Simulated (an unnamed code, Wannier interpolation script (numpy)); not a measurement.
# NbRu: Hall response at cheaper and tighter settings

Cheaper and tighter settings are run for NbRu. Which results move, and what do they cost?

Main program and level: unnamed code; PBE, plane waves, spinors with spin–orbit coupling; Wannier interpolation.

### Step 1. The starting structure

Symmetry: P4/mmm, No. 123, tetragonal system. The conventional cell has a = 3.000 Å, b = 3.000 Å, c = 3.380 Å, α = 90.00°, β = 90.00°, γ = 90.00°. Nearest to Nb lie 8 Ru at 2.71 Å and 4 Nb at 3.00 Å. Nearest to Ru lie 8 Nb at 2.71 Å and 4 Ru at 3.00 Å. Farther neighbours are not listed.

As a file:

```cif
data_structure
_symmetry_space_group_name_H-M 'P4/mmm'
_symmetry_Int_Tables_number 123
_cell_length_a 3.0000
_cell_length_b 3.0000
_cell_length_c 3.3800
_cell_angle_alpha 90.000
_cell_angle_beta 90.000
_cell_angle_gamma 90.000
_cell_volume 30.42
loop_
_atom_site_label
_atom_site_type_symbol
_atom_site_symmetry_multiplicity
_atom_site_Wyckoff_symbol
_atom_site_fract_x
_atom_site_fract_y
_atom_site_fract_z
_atom_site_occupancy
Nb1 Nb 1 a 0.00000 0.00000 0.00000 1
Ru1 Ru 1 d 0.50000 0.50000 0.50000 1
```

The cell is taken from the Crystallography Open Database. 

### Step 2. The state with spin–orbit coupling, the unnamed code

A spin Hall current needs spin–orbit coupling here, so the states are spinors from the start. The run fixes the density and the energy scale for the windows of the Wannier step. A path through the zone is solved too, as a test for the model.

input.yaml reads:

```yaml
crystal:
  lattice:
    - [3.0, 0.0, 0.0]
    - [0.0, 3.0, 0.0]
    - [0.0, 0.0, 3.38]
  atoms:
    - { symbol: Nb, position: [0.0, 0.0, 0.0] }
    - { symbol: Ru, position: [0.5, 0.5, 0.5] }
kpoints:
  mp_grid: { grid: [6, 6, 5] }
  band_path:
    path:
      - [0.0, 0.0, 0.0]
      - [0.0, 0.5, 0.0]
      - [0.5, 0.5, 0.0]
      - [0.0, 0.0, 0.0]
      - [0.0, 0.0, 0.5]
      - [0.0, 0.5, 0.5]
    npoints: 15
scf:
  occupations: { method: fermi_dirac, width: 0.05 }
  n_extra_bands: 25
  max_iter: 120
hamiltonian:
  xc: pbe
magnetization:
  noncollinear: true
  spin_orbit: true
output:
  write_bands: true
  eigenvalues: true
checkpoint:
  write: ck
```

Run with:

```
> dft run input.yaml --threads 2 --pin off --max-ram 5120MiB --backend cpu --events-out ev --progress --plain --runs-dir out
```

Numbers of over 12 decimals in the logs are rounded to 6 here.

What it wrote:

```text
scf.n_extra_bands = 25 over 29 filled bands (N_el = 29.0): the run solves 54 bands
Engine: dft, aarch64-unknown-linux-gnu
Pseudopotentials: kind: paw_fr
Pseudopotential: Nb, paw_fr, valence charge 13, recommended cutoff 420 eV (normal), Nb.paw#standard-fr
Pseudopotential: Ru, paw_fr, valence charge 16, recommended cutoff 420 eV (normal), Ru.paw#standard-fr
Functional definition: PBE
[...]
k-point 0: bands = [... 25 lower, 19.3834, 20.3453, 20.3453, 21.9707, 21.9707, 23.4449, 23.4449, 25.5273, ... 21 higher]
  k-point 1: bands = [... 25 lower, 19.5474, 20.5376, 20.5376, 21.1571, 21.1571, 23.2773, 23.2773, 24.2846, ... 21 higher]
  k-point 2: bands = [... 25 lower, 19.8395, 20.0057, 20.0057, 20.9610, 20.9610, 22.2833, 22.2833, 22.5723, ... 21 higher]
  k-point 29: bands = [... 25 lower, 19.7210, 19.8027, 19.8027, 21.7746, 21.7746, 22.2665, 22.2665, 24.8997, ... 21 higher]
[key lines of the parts left out:]
SCF converged after 10 iterations
Magnetization: |M| = 0.0000 μB,  M = (+0.0000, +0.0000, +0.0000) μB
Free energy (F): -10433.835346 eV
Fermi energy:    21.687390 eV
```

Wall time 14 s (2 threads of Arm Neoverse V1, shared host); peak memory 0.44 GiB; 27 s of CPU time.

This step gave:

* Fermi energy: 21.69 eV

The run, held to time reversal, converged; its Fermi energy lies at 21.69 eV on this program's zero.

### Step 3. The Wannier set

Hall sums need up to millions of k-points, far too many to solve directly. Wannier functions carry the Hamiltonian from a coarse mesh to any point. States in the frozen window are kept exactly on the mesh, and the wide outer window gives the s and p orbitals states to project on.

Trial orbitals: Nb 5s, Nb 5p, Nb 4d, Ru 5s, Ru 5p and Ru 4d (36 spinor functions). The windows are counted from the Fermi energy of the run before: outer to 40.5 eV above it, frozen to 2.0 eV.

input.yaml, the sections that differ from step 2:

```yaml
kpoints:
  mp_grid: { grid: [6, 6, 5] }
checkpoint:
  read: ck
output:
  wannier:
    kmesh: [4, 4, 3]
    projections:
      - { species: Nb, l: s, shell: 5 }
      - { species: Nb, l: p, shell: 5 }
      - { species: Nb, l: d, shell: 4 }
      - { species: Ru, l: s, shell: 5 }
      - { species: Ru, l: p, shell: 5 }
      - { species: Ru, l: d, shell: 4 }
    seedname: w
    disentanglement:
      window: [14.07, 62.21]
      frozen_window: [14.07, 23.69]
      conv_tol: 1.0e-07
      mix: 1.0
    minimise: true
    conv_tol: 1.0e-05
    max_iter: 1500
    write_tb: true
# crystal, scf, hamiltonian, magnetization: as in step 2
```

What it wrote:

```text
Nb: the file doesn't list 5p, so it is added from the neutral free atom; the dataset's partial waves leave at most 1.7e-3 of an orbital's norm unspanned inside its sphere
Ru: the file doesn't list 5p, so it is added from the neutral free atom; the dataset's partial waves leave at most 2.3e-2 of an orbital's norm unspanned inside its sphere
[...]
Crystal: 2 atoms, lattice volume = 30.420 Å³
[...]
k-point 2: bands = [... 25 lower, 19.8395, 20.0057, 20.0057, 20.9610, 20.9610, 22.2833, 22.2833, 22.5723, ... 21 higher]
  k-point 29: bands = [... 25 lower, 19.7210, 19.8027, 19.8027, 21.7746, 21.7746, 22.2664, 22.2664, 24.8998, ... 21 higher]
Wannier search: line search 1 of at most 1500: gauge-dependent spread (as the search counts it) 18.1238069 Å², largest recent change 8.7e0 Å² and fall left 1.2e-1 Å² against conv_tol 1.0e-5 Å², 0 stops escaped
[key lines of the parts left out:]
SCF converged after 2 iterations
Magnetization: |M| = 0.0000 μB,  M = (+0.0000, +0.0000, +0.0000) μB
Free energy (F): -10433.835346 eV
Fermi energy:    21.687377 eV
```

Elapsed: 35 s, on 2 threads; peak memory 0.57 GiB.

This step gave:

- gauge-invariant spread: 30.79 Å²
- total spread: 36.41 Å²
- line searches of the spread: 36
- subspace iterations: 129
- mean miss of frozen states between mesh points: 0.01387 eV

### Step 4. Sums over the zone

The spin Berry curvature peaks sharply where spin–orbit coupling splits states near the Fermi energy, so the sum is repeated on finer meshes, and a temperature smooths the occupation step.

A script picks the subspace from the projections, lowers the spread by a short descent, and takes spin and orbital operators from the orthonormalised projections. Pairs of states closer than 0.02 eV are damped in the spin and orbital sums (the key broadening serves the optics alone). Meshes are rounded to multiples of the Wannier mesh, and the results are averaged over the point group, which imposes its zeros and equalities. The tops of the windows are set anew from the energies on the Wannier mesh. 

berry.in reads:

```
seed = w
model = projections
fermi_energy = 21.68739
temperature = 300
threads = 2
electrons = 13
meshes = 16 16 12  36 36 27  56 56 42
reduce_mesh = true
outer_window = 14.07 60.10
frozen_window = 14.07 23.69
subspace_iterations = 15
spread_steps = 150
start = atomic
broadening = 0.1
bands_file = bands.tsv
path = 0 0 0  0 0.5 0  0.5 0.5 0  0 0 0  0 0 0.5  0 0.5 0.5
check_window = 1.5
```

Run with:

```
> python berry.py berry.in
```

What it wrote:

```text
Wannier interpolation of Berry-phase quantities

 bands 88, functions 36, k-points 48 (4 4 3), neighbours 6
 states in the outer window: 62 to 70; frozen: 12 to 20
 subspace: Omega_I = 31.5059 A^2 after 15 iterations; least singular value of the projections 3.18e-02; spread descent 121 steps; share on the trial orbitals 0.9831
 total spread 37.8349 A^2
   n      centre (A)                     spread (A^2)
   1    0.8257    0.0000    0.0000     1.2088
   2    0.0000   -0.8257    0.0000     1.2088
   3    0.0000    0.0001   -0.9166     1.1712
   4    0.0000    0.0000    0.9167     1.1713
   5   -0.8256    0.0003    0.0000     1.2088
   6    0.8257    0.0002    0.0000     1.2089
[...]
sums are averaged over 32 operations of the point group (16 with time reversal)
 Fermi level of the model for 13 electrons at 300 K: 21.7221 eV (+35 meV from the typed one)

 bands on the path within 1.5 eV of the Fermi level: miss against the run's own, r.m.s. 83.5 meV, largest 384 meV (854 levels)
 model ready after 13 s

 anomalous Hall conductivity at the Fermi level (S/cm)
   mesh            T = 0: yz          zx          xy    |  T: yz          zx          xy       seconds   points summed
   16   16   12          0.0         0.0         0.0  |         0.0         0.0         0.0       4.8      3072
   36   36   27          0.0         0.0         0.0  |         0.0         0.0         0.0       5.6      3600
   56   56   42          0.0         0.0         0.0  |         0.0         0.0         0.0      21.0     13824
 mesh 16 16 12: spin Hall z:xy x:yz y:zx      90.4      68.0     121.5; orbital    4193.4    2641.2    3576.9; Nernst   0.000   0.000   0.000
 mesh 36 36 27: spin Hall z:xy x:yz y:zx      71.1     113.2     126.6; orbital    4240.7    2624.0    3707.3; Nernst   0.000   0.000   0.000
 mesh 56 56 42: spin Hall z:xy x:yz y:zx      51.0     100.4     117.6; orbital    4257.3    2637.9    3611.1; Nernst   0.000   0.000   0.000
 largest part removed by the averaging on the shifted mesh 16 16 12 (noise of model and mesh): ahc 0, shc 34, ohc 361

 at the Fermi level, T = 300 K: states below 12.998, density of states 2.287 /eV a cell
[...]
plasma energies xx yy zz (eV):    7.341    7.341    7.622
[...]
spin Hall conductivity ((hbar/e) S/cm); rows current, columns field
   x         0.0        0.0        0.0
             0.0        0.0      100.4
             0.0     -117.6        0.0
   y         0.0        0.0     -100.4
             0.0        0.0        0.0
           117.6        0.0        0.0
   z         0.0       51.0        0.0
           -51.0        0.0        0.0
             0.0        0.0        0.0
 orbital (atom-centred) Hall conductivity ((hbar/e) S/cm); rows current, columns field
   x         0.0        0.0        0.0
             0.0        0.0     2637.9
             0.0    -3611.1        0.0
   y         0.0        0.0    -2637.9
             0.0        0.0        0.0
          3611.1        0.0        0.0
   z         0.0     4257.3        0.0
         -4257.3        0.0        0.0
             0.0        0.0        0.0
[...]
done after 45 s
```

Wall time 45 s (2 threads); peak memory 0.38 GiB.

The model misses the run's bands near the Fermi energy by more than 50 meV r.m.s. or 400 meV, so its sums are not taken as properties.

Numbers from this step:

* least singular value of the projections: 0.03182
* miss along the path near the Fermi energy, r.m.s.: 0.08352 eV
* miss along the path near the Fermi energy, largest: 0.3837 eV

### Step 5. The state with spin–orbit coupling, the unnamed code

The chain is run anew with the self-consistent mesh, the Wannier mesh and the top of the frozen window raised together, so their effects aren't told apart.

input.yaml, the sections that differ from step 3:

```yaml
kpoints:
  mp_grid: { grid: [7, 7, 6] }
  band_path:
    path:
      - [0.0, 0.0, 0.0]
      - [0.0, 0.5, 0.0]
      - [0.5, 0.5, 0.0]
      - [0.0, 0.0, 0.0]
      - [0.0, 0.0, 0.5]
      - [0.0, 0.5, 0.5]
    npoints: 15
output:
  write_bands: true
  eigenvalues: true
checkpoint:
  write: ck
# crystal, scf, hamiltonian, magnetization: as in step 3
```

Run with:

```
> dft run input.yaml --threads 2 --pin off --max-ram 5120MiB --backend cpu --events-out ev --progress --plain --runs-dir out
```

What it wrote:

```text
[...]
Crystal: 2 atoms, lattice volume = 30.420 Å³
Basis set: ecut = 420 eV, 595 PW (Γ)
Bands: 54, of which v1, the nominal top of the filled ones, is band 29 counted from 1 (28 counted from 0)
Symmetry: 16 space group operations + 16 with time reversal
[...]
k-points: 40 of 294
Projection manifold: j_resolved (fully-relativistic pseudo-atomic orbitals)
[...]
k-point 0: bands = [... 25 lower, 19.3735, 20.3605, 20.3605, 21.9599, 21.9599, 23.4211, 23.4211, 25.4936, ... 21 higher]
  k-point 1: bands = [... 25 lower, 19.4875, 20.5003, 20.5003, 21.3725, 21.3725, 23.3170, 23.3170, 24.5927, ... 21 higher]
  k-point 2: bands = [... 25 lower, 19.8103, 20.0495, 20.0495, 20.8634, 20.8634, 22.6926, 22.6926, 23.0099, ... 21 higher]
  k-point 39: bands = [... 25 lower, 19.0272, 19.1529, 19.1529, 21.3714, 21.3714, 22.3847, 22.3847, 24.7659, ... 21 higher]
[key lines of the parts left out:]
SCF converged after 9 iterations
Magnetization: |M| = 0.0000 μB,  M = (+0.0000, +0.0000, +0.0000) μB
Free energy (F): -10433.889262 eV
Fermi energy:    21.710887 eV
```

Run time: 15 s. Hardware: 2 threads; peak memory 0.46 GiB; 29 s of CPU time.

Numbers from this step:

```yaml
fermi_energy: 21.71 eV
```

The run, held to time reversal, converged; its Fermi energy lies at 21.71 eV on this program's zero.

Against the run before, the free energy moves by -27 meV an atom.

### Step 6. Overlaps and projections

The Wannier step is made anew for this run.

Trial orbitals: Nb 5s, Nb 5p, Nb 4d, Ru 5s, Ru 5p and Ru 4d (36 spinor functions). The windows are counted from the Fermi energy of the run before: outer to 40.5 eV above it, frozen to 3.0 eV.

input.yaml, the sections that differ from step 5:

```yaml
kpoints:
  mp_grid: { grid: [7, 7, 6] }
checkpoint:
  read: ck
output:
  wannier:
    kmesh: [5, 5, 4]
    projections:
      - { species: Nb, l: s, shell: 5 }
      - { species: Nb, l: p, shell: 5 }
      - { species: Nb, l: d, shell: 4 }
      - { species: Ru, l: s, shell: 5 }
      - { species: Ru, l: p, shell: 5 }
      - { species: Ru, l: d, shell: 4 }
    seedname: w
    disentanglement: { window: [14.07, 62.24], frozen_window: [14.07, 24.71] }
# crystal, scf, hamiltonian, magnetization: as in step 5
```

What it wrote:

```text
[...]
Crystal: 2 atoms, lattice volume = 30.420 Å³
Basis set: ecut = 420 eV, 595 PW (Γ)
Bands: 54, of which v1, the nominal top of the filled ones, is band 29 counted from 1 (28 counted from 0)
Symmetry: 16 space group operations + 16 with time reversal
[...]
k-points: 40 of 294
Projection manifold: j_resolved (fully-relativistic pseudo-atomic orbitals)
[...]
k-point 0: bands = [... 25 lower, 19.3735, 20.3605, 20.3605, 21.9600, 21.9600, 23.4212, 23.4212, 25.4936, ... 21 higher]
  k-point 1: bands = [... 25 lower, 19.4875, 20.5003, 20.5003, 21.3725, 21.3725, 23.3170, 23.3170, 24.5927, ... 21 higher]
  k-point 2: bands = [... 25 lower, 19.8103, 20.0495, 20.0495, 20.8634, 20.8634, 22.6926, 22.6926, 23.0099, ... 21 higher]
  k-point 39: bands = [... 25 lower, 19.0272, 19.1530, 19.1530, 21.3713, 21.3713, 22.3847, 22.3847, 24.7659, ... 21 higher]
[key lines of the parts left out:]
SCF converged after 3 iterations
Magnetization: |M| = 0.0000 μB,  M = (+0.0000, +0.0000, +0.0000) μB
Free energy (F): -10433.889262 eV
Fermi energy:    21.710897 eV
```

It took 41 s on 2 threads; peak memory 0.82 GiB; 78 s of CPU time.

The run warns that some states missed the solver's threshold; the test on the path below shows whether that reached the model.

The run wrote the overlaps, projections and energies for the next step.

### Step 7. Sums over the zone

The script again builds its own model from the overlaps and sums it.

berry.in reads:

```
seed = w
model = projections
fermi_energy = 21.71089
temperature = 300
threads = 2
electrons = 13
meshes = 15 15 12  35 35 28  55 55 44
reduce_mesh = true
outer_window = 14.07 60.57
frozen_window = 14.07 24.71
subspace_iterations = 15
spread_steps = 150
start = atomic
l_leaves_out = 2 5  # p shells of the metals
broadening = 0.1
bands_file = bands.tsv
path = 0 0 0  0 0.5 0  0.5 0.5 0  0 0 0  0 0 0.5  0 0.5 0.5
check_window = 1.5
```

Run with:

```
> python berry.py berry.in
```

What it wrote:

```text
Wannier interpolation of Berry-phase quantities

 bands 88, functions 36, k-points 100 (5 5 4), neighbours 6
 states in the outer window: 62 to 70; frozen: 16 to 22
 subspace: Omega_I = 33.0242 A^2 after 15 iterations; least singular value of the projections 3.14e-02; spread descent 141 steps; share on the trial orbitals 0.9852
 total spread 39.9020 A^2
   n      centre (A)                     spread (A^2)
   1    0.8209   -0.0004    0.0000     1.3026
   2   -0.8209   -0.0004    0.0000     1.3026
   3    0.0000    0.0000    0.8806     1.2217
   4    0.0000    0.0000   -0.8806     1.2217
   5   -0.8209   -0.0003    0.0000     1.3027
   6    0.8209   -0.0003    0.0000     1.3026
[...]
sums are averaged over 32 operations of the point group (16 with time reversal)
 Fermi level of the model for 13 electrons at 300 K: 21.7089 eV (-2 meV from the typed one)

 bands on the path within 1.5 eV of the Fermi level: miss against the run's own, r.m.s. 41.0 meV, largest 234 meV (864 levels)
 model ready after 25 s

 anomalous Hall conductivity at the Fermi level (S/cm)
   mesh            T = 0: yz          zx          xy    |  T: yz          zx          xy       seconds   points summed
   15   15   12          0.0         0.0         0.0  |         0.0         0.0         0.0       4.1      2700
   35   35   28          0.0         0.0         0.0  |         0.0         0.0         0.0       5.8      4000
   55   55   44          0.0         0.0         0.0  |         0.0         0.0         0.0      17.8     12600
 mesh 15 15 12: spin Hall z:xy x:yz y:zx      57.5      55.1      91.8; orbital    3850.5    2412.8    2570.2; Nernst   0.000   0.000   0.000
 mesh 35 35 28: spin Hall z:xy x:yz y:zx      40.4      81.5      77.9; orbital    3772.4    2405.3    2678.5; Nernst   0.000   0.000   0.000
 mesh 55 55 44: spin Hall z:xy x:yz y:zx      48.4      73.1     114.0; orbital    3745.8    2405.2    2698.7; Nernst   0.000   0.000   0.000
 largest part removed by the averaging on the shifted mesh 15 15 12 (noise of model and mesh): ahc 0, shc 31, ohc 193

 at the Fermi level, T = 300 K: states below 12.996, density of states 2.317 /eV a cell
[...]
plasma energies xx yy zz (eV):    7.530    7.530    7.435
[...]
spin Hall conductivity ((hbar/e) S/cm); rows current, columns field
   x         0.0        0.0        0.0
             0.0        0.0       73.1
             0.0     -114.0        0.0
   y         0.0        0.0      -73.1
             0.0        0.0        0.0
           114.0        0.0        0.0
   z         0.0       48.4        0.0
           -48.4        0.0        0.0
             0.0        0.0        0.0
 orbital (atom-centred) Hall conductivity ((hbar/e) S/cm); rows current, columns field
   x         0.0        0.0        0.0
             0.0        0.0     2405.2
             0.0    -2698.7        0.0
   y         0.0        0.0    -2405.2
             0.0        0.0        0.0
          2698.7        0.0        0.0
   z         0.0     3745.8        0.0
         -3745.8        0.0        0.0
             0.0        0.0        0.0
[...]
done after 53 s
```

The job ended after 53 s (2 threads; peak memory 0.47 GiB; 84 s of CPU time).

The model follows the run's bands within 1.5 eV of the Fermi energy to 41 meV r.m.s. and 234 meV at worst, inside the 50 and 400 meV that were set as limits.

On the meshes from coarse to fine the spin Hall component z:xy at 300 K reads 58, 40 and 48 (hbar/e) S/cm. The last step changes it by about 17 %, so the sum is not converged.

### Step 8. The state with spin–orbit coupling, the unnamed code

The chain is run anew with the self-consistent mesh, the Wannier mesh and the top of the frozen window raised together, so their effects aren't told apart.

input.yaml, the sections that differ from step 6:

```yaml
kpoints:
  mp_grid: { grid: [9, 9, 8] }
  band_path:
    path:
      - [0.0, 0.0, 0.0]
      - [0.0, 0.5, 0.0]
      - [0.5, 0.5, 0.0]
      - [0.0, 0.0, 0.0]
      - [0.0, 0.0, 0.5]
      - [0.0, 0.5, 0.5]
    npoints: 15
output:
  write_bands: true
  eigenvalues: true
checkpoint:
  write: ck
# crystal, scf, hamiltonian, magnetization: as in step 6
```

Run with:

```
> dft run input.yaml --threads 2 --pin off --max-ram 5120MiB --backend cpu --events-out ev --progress --plain --runs-dir out
```

What it wrote:

```text
[...]
Crystal: 2 atoms, lattice volume = 30.420 Å³
Basis set: ecut = 420 eV, 595 PW (Γ)
Bands: 54, of which v1, the nominal top of the filled ones, is band 29 counted from 1 (28 counted from 0)
Symmetry: 16 space group operations + 16 with time reversal
[...]
k-points: 75 of 648
Projection manifold: j_resolved (fully-relativistic pseudo-atomic orbitals)
[...]
k-point 0: bands = [... 25 lower, 19.3777, 20.3525, 20.3525, 21.9660, 21.9660, 23.4334, 23.4334, 25.5111, ... 21 higher]
  k-point 1: bands = [... 25 lower, 19.4413, 20.4329, 20.4329, 21.6229, 21.6229, 23.3814, 23.3814, 25.0072, ... 21 higher]
  k-point 2: bands = [... 25 lower, 19.6344, 20.6041, 20.6041, 20.8075, 20.8075, 23.1178, 23.1178, 23.7747, ... 21 higher]
  k-point 74: bands = [... 25 lower, 19.0627, 19.1772, 19.1772, 21.3930, 21.3930, 22.3407, 22.3407, 24.8440, ... 21 higher]
[key lines of the parts left out:]
SCF converged after 9 iterations
Magnetization: |M| = 0.0000 μB,  M = (+0.0000, +0.0000, +0.0000) μB
Free energy (F): -10433.871569 eV
Fermi energy:    21.710447 eV
```

Run time: 20 s. Hardware: 2 threads; peak memory 0.53 GiB.

This step gave:

* Fermi energy: 21.71 eV

The run, held to time reversal, converged; its Fermi energy lies at 21.71 eV on this program's zero.

Against the run before, the free energy moves by 8.8 meV an atom.

[end of part 1 of 2]

[Logs and program files are shortened in this print: banners, set-up blocks, solver, clock and traceback lines can be left out without a mark of their own.]

[Logs are printed without paths, hosts, clocks, repeated set-up lines and the standing remarks that a program may print on its own settings, such as how far it seeks lower states.]

[Hosts, paths, dates, database ids (printed as entryN), source tags and the programs' standing remarks are cut or masked in the printed files.]

[Where a cell is said to come from a database of computed structures, the database is the Materials Project.]

[Lattice constants of own cells that a recipe calls measured were typed without a cited source.]
